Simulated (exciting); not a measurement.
Consider Mg3ZnO4, space group P4/mmm.

```xyz
8
Lattice="3.0262 0.0000 0.0000 0.0000 3.0262 0.0000 0.0000 0.0000 8.5532" Properties=species:S:1:pos:R:3 pbc="T T T"
Zn    0.0000    0.0000    0.0000
Mg    1.5131    1.5131    2.1346
Mg    0.0000    0.0000    4.2766
Mg    1.5131    1.5131    6.4186
O     1.5131    1.5131    4.2766
O     0.0000    0.0000    6.3886
O     1.5131    1.5131    0.0000
O     0.0000    0.0000    2.1647
```

Absorber: atom 6, with 1 Mg at 2.11 Å, 4 Mg at 2.14 Å and 1 Zn at 2.16 Å (octahedral, site symmetry 4mm). Method: exciting, all-electron LAPW+lo, LDA, exchange and screened direct term (singlet BSE), 4×4×2 shifted k points, 28 conduction bands, |G+q| up to 3 bohr⁻¹, full RPA screening with nempty = 55, Lorentzian half width 0.45 eV.

Question: What does the O K spectrum look like, and is there a bound core exciton?

Bound core exciton? Undecided on this mesh: the first bright state (over 5 % of the brightest) lies at -0.49 eV from the Kohn–Sham onset and at -1.04 eV from the lowest bare transition of its own mesh. Maxima (height): 1.8 eV (0.56), 4.2 eV (1.14) and 12.3 eV (0.25).

Energy from the Kohn–Sham onset, core level to the lowest empty state found on the meshes used; Im ε in relative units:

```tsv
E (eV)	Im ε
-2.5	0.03
-2.0	0.04
-1.5	0.05
-1.0	0.09
-0.5	0.16
0.0	0.17
0.5	0.23
1.0	0.32
1.5	0.48
2.0	0.55
2.5	0.60
3.0	0.71
3.5	0.84
4.0	1.08
4.5	1.05
5.0	0.87
5.5	0.76
6.0	0.63
6.5	0.56
7.0	0.46
7.5	0.27
8.0	0.19
8.5	0.15
9.0	0.12
9.5	0.11
10.0	0.12
10.5	0.13
11.0	0.17
11.5	0.21
12.0	0.24
12.5	0.24
13.0	0.21
13.5	0.16
14.0	0.11
14.5	0.10
15.0	0.10
15.5	0.11
16.0	0.10
16.5	0.09
17.0	0.11
17.5	0.10
18.0	0.11
```

A mesh of 32 points doesn't converge binding energies, and fine structure above the first lines is partly noise of the mesh. The kernel cutoff is low for a compact core orbital, so the effect of exchange is a lower bound. The zero comes from the unshifted 5×5×2 ground-state mesh; it is exact only where the band minimum lies on that mesh. The structure is a Materials Project entry, computed there, and may be a hypothetical form.

Wall times in the study that this comes from, which may hold more runs than are used here (exciting, LDA, LAPW, Mg3ZnO4, 8 atoms), all on 4 MPI ranks of Arm Neoverse V1, shared host:

| run | k-mesh | empty bands | runs | wall time |
| --- | --- | --- | --- | --- |
| SCF | 5×5×2 | – | 2 | 69 to 74 s each |
| core-level BSE | 4×4×2 | 28 | 1 | 8.5 min |

Each time is that of one step. Some steps read the files of earlier runs, which need not all be listed here.

[Banner, clock and machine lines of the logs are left out without a mark of their own.]

[Logs are printed without paths, hosts, clocks, repeated set-up lines and the standing remarks that a program may print on its own settings, such as how far it seeks lower states.]

[Hosts, paths, dates, database ids (printed as entryN), source tags and the programs' standing remarks are cut or masked in the printed files.]
